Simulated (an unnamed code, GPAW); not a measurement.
**VSe2 (model structure): what the settings do to the optical spectrum**

How far do the settings move the optical read-outs of VSe2 (model structure)? The cell was made here by substitution or stacking, whether or not such a phase is known. The cell is first relaxed with the unnamed code.

Method: DFT, RPBE, plane-wave PAW (GPAW data sets), scalar-relativistic, RPA, optical limit, in GPAW 26.7.0.

Report form: the programs' logs are mostly left out.

## Step 1: The starting structure

The cell holds 3 atoms: 2 Se and 1 V. Cell: a = 3.379 Å, b = 3.379 Å, c = 30.067 Å, α = 90.0°, β = 90.0°, γ = 120.0°. All Ta replaced by V in a single layer of TaSe2. Vacuum lies along c. The height across the vacuum is the one that the program set for its solve, not the one typed.

## Step 2: Relaxation

The structure was built or cut out here, so it is relaxed before any spectrum is computed.

This step: DFT, RPBE, plane-wave PAW, default files, scalar-relativistic, relaxation (unnamed code).

Input file input.yaml:

```yaml
crystal:
  lattice:
    - [3.3788704359, 0.0, 0.0]
    - [-1.6894352179, 2.9261876336, 0.0]
    - [0.0, 0.0, 19.25501811]
  atoms:
    - { symbol: Se, position: [0.0, 0.0, 0.58136971] }
    - { symbol: Se, position: [0.6666666667, 0.3333333333, 0.41863029] }
    - { symbol: V, position: [0.3333333333, 0.6666666667, 0.5], spin: 2.0 }
  periodic: [true, true, false]
magnetization:
  spin_polarized: true
kpoints:
  mp_grid: { grid: [8, 8, 1] }
scf:
  occupations: { method: fermi_dirac, width: 0.05 }
hamiltonian:
  xc: rpbe
output:
  forces: true
  stress: true
relax:
  f_tol: 0.02
  max_steps: 50
  cell: {}
```

Started as:

```console
$ dft run input.yaml --threads 1 --pin off --max-ram 4096MiB --backend cpu --events-out ev --progress --plain --runs-dir out
```

The job ended after 49 s (1 thread of Arm Neoverse V2, shared host; peak memory 0.61 GiB).

With the open boundary the program solves in a cell lengthened to 30.1 Å along the normal; volumes below are of that cell.

The steps of the relaxation:

| step | energy less that of the first step (eV) | largest force component (eV/Å) | volume (Å³) |
| --- | --- | --- | --- |
| 1 | 0.0000 | 0.1654 | 297.28 |
| 2 | -0.0022 | 0.0709 | 297.98 |
| 3 | -0.0029 | 0.0048 | 299.01 |
| 4 | -0.0030 | 0.0044 | 299.85 |
| 5* | -0.0031 | 0.0043 | 299.85 |

Relaxation steps marked * repeat the geometry before them on a plane-wave basis chosen anew for their cell, so energy and pressure can jump there.

The run keeps the 12 symmetry operations that it works with, so distortions that break them were not tested.

```csv
cell as run,before,after,change
a (Å),3.379,3.393,+0.4 %
b (Å),3.379,3.393,+0.4 %
```

Final coordinates:

```cif
data_structure
_symmetry_space_group_name_H-M 'P 1'
_symmetry_Int_Tables_number 1
_cell_length_a 3.3934
_cell_length_b 3.3934
_cell_length_c 30.0671
_cell_angle_alpha 90.000
_cell_angle_beta 90.000
_cell_angle_gamma 120.000
_cell_volume 299.85
loop_
_atom_site_label
_atom_site_type_symbol
_atom_site_fract_x
_atom_site_fract_y
_atom_site_fract_z
_atom_site_occupancy
Se1 Se 0.00000 0.00000 0.37258 1
Se2 Se 0.66667 0.33333 0.26782 1
V3 V 0.33333 0.66667 0.32020 1
```

The relaxation ends with a largest force component of 0.0043 eV/Å.

## Step 3: Ground state

First the ground state: is it a metal or has it a gap?

This step: DFT, RPBE, plane-wave PAW (GPAW data sets), scalar-relativistic, ground state (GPAW 26.7.0).

The cell differs from the one that the last finished run ended in (c 30.067 → 19.255 Å).

Input file gs.py:

```python
from ase import Atoms
from ase.dft.bandgap import bandgap
from gpaw import GPAW, PW, FermiDirac

atoms = Atoms(['Se', 'Se', 'V'],
              cell=[[3.393418192891, -0.000000000029, 0.000000000000],
                    [-1.696709096420, 2.938786360722, 0.000000000000],
                    [0.000000000000, 0.000000000000, 19.255018110000]],
              scaled_positions=[[0.000000000000, 0.000000000000, 0.581796731400],
                                [0.666666666667, 0.333333333333, 0.418203268600],
                                [0.333333333333, 0.666666666667, 0.500000000000]],
              pbc=[True, True, False])
atoms.set_initial_magnetic_moments([0.0, 0.0, 2.0])
atoms.calc = GPAW(mode=PW(400), xc='RPBE', kpts={'size': (8, 8, 1), 'gamma': True},
                  occupations=FermiDirac(0.05), maxiter=150, txt='gs.txt')
print('energy (eV)', atoms.get_potential_energy())
print('Fermi level (eV)', atoms.calc.get_fermi_level())
print('valence electrons', atoms.calc.get_number_of_electrons())
print('gap (eV)', bandgap(atoms.calc, output=None)[0])
print('direct gap (eV)', bandgap(atoms.calc, direct=True, output=None)[0])
print('moments', atoms.get_magnetic_moments().round(3).tolist())
atoms.calc.write('gs.gpw')
```

Started as:

```console
$ OMP_NUM_THREADS=1 python gs.py
```

Numbers from this step:

```
energy       : -16.47 eV
Fermi energy : -1.160 eV
electrons    : 25
site moments : -0.054, -0.054, 0.813 μB
```

There are states at the Fermi level within the smearing, so the occupations stay smeared and the carriers get a Drude term.

## Step 4: Bands for the response

At the fixed density, many empty bands are solved on the mesh of the response, since the spectrum sums over them.

This step: DFT, RPBE, plane-wave PAW (GPAW data sets), scalar-relativistic, bands at fixed density (GPAW 26.7.0).

Input file nscf.py:

```python
from ase.dft.bandgap import bandgap
from gpaw import GPAW, FermiDirac

calc = GPAW('gs.gpw').fixed_density(kpts={'size': (30, 30, 1), 'gamma': True}, nbands=54, convergence={'bands': 48},
                                    occupations=FermiDirac(0.05), txt='nscf.txt')
print('gap (eV)', bandgap(calc, output=None)[0])
print('direct gap (eV)', bandgap(calc, direct=True, output=None)[0])
print('top band over the Fermi level (eV)', min(calc.get_eigenvalues(kpt=k)[47] for k in range(len(calc.get_ibz_k_points()))) - calc.get_fermi_level())
calc.write('full.gpw', mode='all')
```

Started as:

```console
$ OMP_NUM_THREADS=1 python nscf.py
```

## Step 5: Dielectric function, RPA

Local fields let the induced charge screen the field inside the cell, which as a rule lowers ε, most along directions where the density is uneven.

This step: DFT, RPBE, plane-wave PAW (GPAW data sets), scalar-relativistic, RPA, optical limit (GPAW 26.7.0).

Input file df.py:

```python
from gpaw.response.df import DielectricFunction

df = DielectricFunction('full.gpw', frequencies={'type': 'nonlinear', 'domega0': 0.03, 'omega2': 8},
                        ecut=30,
                        eta=0.05,
                        nbands=48,
                        truncation='2D',
                        rate=0.05,
                        txt='df.txt')
for direction in ['x', 'z']:
    df.get_polarizability(xc='RPA', direction=direction, filename=f'df_{direction}.csv')
```

Started as:

```console
$ OMP_NUM_THREADS=1 python df.py
```

The absorbance of the free sheet, E ∥ x has structure finer than the step of the table below, so its rows give means over 0.5 eV, whole bins alone (the curve runs from 0.305 to 17.2 eV). Peaks (eV: height): 1.31: 10.5, 3.55: 13.6, 4.29: 11.7, 9.96: 13.3, 12.67: 7.62.

Sum at mesh points, not converged in k. Absorbance of the free sheet, E ∥ x against photon energy; means over each step:

photon energy (eV), absorbance of the free sheet, E ∥ x (%) and a bar from the least value:
```
      1.0        7.6 #############
      1.5        7.7 ##############
      2.0        4.5 ###
      2.5        7.0 ###########
      3.0        8.8 #################
      3.5       12.4 ##############################
      4.0       11.0 #########################
      4.5       11.1 #########################
      5.0        9.1 ##################
      5.5        5.3 #####
      6.0        4.5 ###
      6.5        3.7 
      7.0        4.5 ###
      7.5        5.9 ########
      8.0        7.5 #############
      8.5        8.8 ##################
      9.0       10.5 #######################
      9.5       11.4 ##########################
     10.0       12.3 ##############################
     10.5        9.9 #####################
     11.0        8.0 ###############
     11.5        6.9 ###########
     12.0        6.5 ##########
     12.5        7.3 ############
     13.0        6.7 ##########
     13.5        6.2 #########
     14.0        5.8 #######
     14.5        5.2 #####
     15.0        5.2 #####
     15.5        5.0 ####
     16.0        4.9 ####
     16.5        5.2 #####
```

## Step 6: Carrier damping, 0.4 eV

The Drude term's damping is changed.

df.py, as its differences from that of step 5:

```diff
@@ -7,5 +7,5 @@
                         truncation='2D',
-                        rate=0.05,
+                        rate=0.4,
                         txt='df.txt')
-for direction in ['x', 'z']:
+for direction in ['x']:
     df.get_polarizability(xc='RPA', direction=direction, filename=f'df_{direction}.csv')
```

Started as:

```console
$ OMP_NUM_THREADS=1 python df.py
```

The runs together. The absorbance of the free sheet by photon energy; read off at these points:

| photon energy (eV) | base run (%) | carrier damping, 0.4 eV (%) |
| --- | --- | --- |
| 0.50 | 3.85 | - |
| 1.00 | 8.12 | - |
| 1.31 | 10.5 | 11.2 |
| 1.50 | 7.42 | 8.02 |
| 2.00 | 4.63 | 5.02 |
| 2.50 | 7.19 | 7.44 |
| 3.00 | 8.86 | 9.03 |
| 3.50 | 13.0 | 13.1 |
| 4.00 | 9.98 | 10.1 |
| 4.29 | 11.7 | 11.8 |
| 4.50 | 10.8 | 10.9 |
| 5.00 | 9.45 | 9.51 |
| 5.50 | 5.07 | 5.13 |
| 6.00 | 4.54 | 4.59 |
| 6.50 | 3.39 | 3.43 |
| 7.00 | 4.06 | 4.10 |
| 7.50 | 5.62 | 5.65 |
| 8.00 | 8.00 | 8.02 |
| 8.50 | 8.54 | 8.56 |
| 9.00 | 11.1 | 11.1 |
| 9.50 | 11.8 | 11.8 |
| 10.00 | 13.2 | 13.2 |
| 10.50 | 10.6 | 10.6 |
| 11.00 | 8.26 | 8.27 |
| 11.50 | 6.63 | 6.65 |
| 12.00 | 6.43 | 6.44 |
| 12.50 | 7.30 | 7.31 |
| 13.00 | 6.80 | 6.81 |
| 13.50 | 6.57 | 6.58 |
| 14.00 | 5.79 | 5.80 |
| 14.50 | 5.18 | 5.19 |
| 15.00 | 5.19 | 5.20 |
| 15.50 | 4.86 | 4.87 |
| 16.00 | 4.89 | 4.89 |
| 16.50 | 5.24 | 5.25 |
| 17.00 | 5.25 | 5.26 |

The most distinct maxima of the absorbance of the free sheet (base run) lie at 1.31, 3.55, 4.29, 9.96 and 12.67 eV, the highest at 3.55 eV.

## Step 7: Tetrahedron sum

Another way to do the sum over the zone.

df.py, as its differences from that of step 6:

```diff
@@ -7,3 +7,4 @@
                         truncation='2D',
-                        rate=0.4,
+                        integrationmode='tetrahedron integration',
+                        rate=0.05,
                         txt='df.txt')
```

Started as:

```console
$ OMP_NUM_THREADS=1 python df.py
```

The tetrahedron sum gives smoother curves; where it departs from the point sum, at least one of the two isn't converged on this mesh.

The absorbance of the free sheet has structure finer than the step of the table below, so its rows give means over 0.5 eV, whole bins alone (the curve runs from 0.305 to 17.2 eV). Peaks (eV: height): base run 1.31: 10.5, 3.55: 13.6, 4.29: 11.7, 9.96: 13.3, 12.67: 7.62; tetrahedron sum 1.31: 10.5, 3.85: 13.8, 10.03: 13.1.

The runs together. Absorbance of the free sheet against photon energy; means over each step:

```
photon energy (eV)  base run (%)  tetrahedron sum (%)
               1.0          7.63                 7.76
               1.5          7.73                 7.69
               2.0          4.55                 4.79
               2.5          6.97                 6.83
               3.0          8.79                 8.82
               3.5          12.4                 12.4
               4.0          11.0                 11.6
               4.5          11.1                 11.2
               5.0          9.07                 9.37
               5.5          5.27                 5.28
               6.0          4.53                 4.57
               6.5          3.71                 3.49
               7.0          4.52                 4.35
               7.5          5.94                 5.93
               8.0          7.55                 7.12
               8.5          8.82                 8.67
               9.0          10.5                 10.3
               9.5          11.4                 11.4
              10.0          12.3                 12.3
              10.5          9.87                 9.90
              11.0          8.04                 8.20
              11.5          6.91                 6.97
              12.0          6.51                 6.50
              12.5          7.30                 7.26
              13.0          6.71                 6.76
              13.5          6.21                 6.15
              14.0          5.82                 5.76
              14.5          5.17                 5.16
              15.0          5.21                 5.25
              15.5          4.98                 5.03
              16.0          4.92                 4.88
              16.5          5.24                 5.30
```

## Step 8: A changed input

In this try the input is made faulty on purpose, to show what that does.

Input file df.py:

```python
from gpaw.response.df import DielectricFunction

df = DielectricFunction('full.gpw', frequencies={'type': 'nonlinear', 'domega0': 0.03, 'omega2': 8},
                        ecut=30,
                        eta=0.05,
                        nbands=48,
                        rate=0.05,
                        txt='df.txt')
for direction in ['z']:
    df.get_dielectric_function(xc='RPA', direction=direction, filename=f'df_{direction}.csv')
```

Started as:

```console
$ OMP_NUM_THREADS=1 python df.py
```

The run finished. A setting was moved off its sound value on purpose, so it serves as a test and not as the result.

The fault put into the input: no Coulomb truncation for a sheet.

The base run's input doesn't have this fault.

## Step 9: Broadening, 0.02 eV

Only the lines' width or shape changes, not the transitions.

Input file df.py:

```python
from gpaw.response.df import DielectricFunction

df = DielectricFunction('full.gpw', frequencies={'type': 'nonlinear', 'domega0': 0.03, 'omega2': 8},
                        ecut=30,
                        eta=0.02,
                        nbands=48,
                        truncation='2D',
                        rate=0.05,
                        txt='df.txt')
for direction in ['x']:
    df.get_polarizability(xc='RPA', direction=direction, filename=f'df_{direction}.csv')
```

Started as:

```console
$ OMP_NUM_THREADS=1 python df.py
```

The absorbance of the free sheet has structure finer than the step of the table below, so its rows give means over 0.5 eV, whole bins alone (the curve runs from 0.305 to 17.2 eV). Peaks (eV: height): base run 1.31: 10.5, 3.55: 13.6, 4.29: 11.7, 9.96: 13.3, 12.67: 7.62; broadening, 0.02 eV 1.31: 11.6, 3.55: 14.5, 3.85: 13.6, 4.29: 12.4, 4.61: 12.0, 9.02: 11.7, 9.96: 13.8.

The runs together. Absorbance of the free sheet against photon energy; means over each step:

```csv
photon energy (eV),base run (%),"broadening, 0.02 eV (%)"
1.0,7.63,7.83
1.5,7.73,7.92
2.0,4.55,4.23
2.5,6.97,7.04
3.0,8.79,8.76
3.5,12.4,12.8
4.0,11.0,11.0
4.5,11.1,11.3
5.0,9.07,9.12
5.5,5.27,5.08
6.0,4.53,4.45
6.5,3.71,3.53
7.0,4.52,4.46
7.5,5.94,5.90
8.0,7.55,7.54
8.5,8.82,8.82
9.0,10.5,10.6
9.5,11.4,11.5
10.0,12.3,12.5
10.5,9.87,9.87
11.0,8.04,8.00
11.5,6.91,6.83
12.0,6.51,6.42
12.5,7.30,7.37
13.0,6.71,6.69
13.5,6.21,6.21
14.0,5.82,5.81
14.5,5.17,5.10
15.0,5.21,5.21
15.5,4.98,4.95
16.0,4.92,4.90
16.5,5.24,5.26
```

## Step 10: Local-field cutoff, 20 eV

The size of the dielectric matrix is changed.

Input file df.py:

```python
from gpaw.response.df import DielectricFunction

df = DielectricFunction('full.gpw', frequencies={'type': 'nonlinear', 'domega0': 0.03, 'omega2': 8},
                        ecut=20,
                        eta=0.05,
                        nbands=48,
                        truncation='2D',
                        rate=0.05,
                        txt='df.txt')
for direction in ['z']:
    df.get_polarizability(xc='RPA', direction=direction, filename=f'df_{direction}.csv')
```

Started as:

```console
$ OMP_NUM_THREADS=1 python df.py
```

The local-field cutoff is low, so local fields may not be converged.

The Im polarisability per area has structure finer than the step of the table below, so its rows give means over 0.5 eV, whole bins alone (the curve runs from 0.305 to 17.2 eV). Peaks (eV: height): base run 7.91: 0.115, 12.67: 0.222; local-field cutoff, 20 eV 7.15: 0.111, 12.67: 0.212.

The runs together. Table of Im polarisability per area by photon energy; means over each step:

| photon energy (eV) | base run (Å) | local-field cutoff, 20 eV (Å) |
| --- | --- | --- |
| 1.0 | 0.00325 | 0.00323 |
| 1.5 | 0.00234 | 0.00224 |
| 2.0 | 0.00339 | 0.00328 |
| 2.5 | 0.00749 | 0.00752 |
| 3.0 | 0.00839 | 0.00866 |
| 3.5 | 0.00622 | 0.00616 |
| 4.0 | 0.00768 | 0.00760 |
| 4.5 | 0.00799 | 0.00801 |
| 5.0 | 0.0141 | 0.0142 |
| 5.5 | 0.0192 | 0.0192 |
| 6.0 | 0.0710 | 0.0706 |
| 6.5 | 0.0740 | 0.0733 |
| 7.0 | 0.0883 | 0.0886 |
| 7.5 | 0.102 | 0.0997 |
| 8.0 | 0.105 | 0.0973 |
| 8.5 | 0.0798 | 0.0742 |
| 9.0 | 0.0639 | 0.0605 |
| 9.5 | 0.0824 | 0.0796 |
| 10.0 | 0.135 | 0.132 |
| 10.5 | 0.128 | 0.123 |
| 11.0 | 0.140 | 0.137 |
| 11.5 | 0.161 | 0.152 |
| 12.0 | 0.189 | 0.178 |
| 12.5 | 0.203 | 0.192 |
| 13.0 | 0.188 | 0.179 |
| 13.5 | 0.173 | 0.160 |
| 14.0 | 0.155 | 0.147 |
| 14.5 | 0.175 | 0.168 |
| 15.0 | 0.222 | 0.209 |
| 15.5 | 0.254 | 0.229 |
| 16.0 | 0.271 | 0.248 |
| 16.5 | 0.367 | 0.342 |

## Step 11: Summary of results

In words: The carriers' damping of 0.05 eV is typed, not computed; it shapes the response at the lowest energies. The magnetic state comes from one start and need not be the lowest. The curves end at 17 eV, about where the summed bands run out. GPAW gives the polarisability directly, with the Coulomb interaction cut off across the sheet. In this version of GPAW the matrix elements of the optical limit are incomplete, which can lower ε − 1 by up to a tenth where first-row anions or d states rule, and shift it by more in d metals. GPAW's carrier term has the form −ωp²/(ω + i·rate)², which damps like twice the rate and fails at low energy, so the curves leave the lowest energies out. In the base run the sum runs over mesh points 0.07 Å⁻¹ apart with no interpolation, so peaks are partly noise of the mesh, and the Drude plasma energy, a sum over the Fermi surface, isn't converged.

[Machine, clock and banner lines and Python warnings are left out of the logs.]

[Logs are printed without paths, hosts, clocks, repeated set-up lines and the standing remarks that a program may print on its own settings, such as how far it seeks lower states.]

[Hosts, paths, dates, database ids (printed as entryN), source tags and the programs' standing remarks are cut or masked in the printed files.]
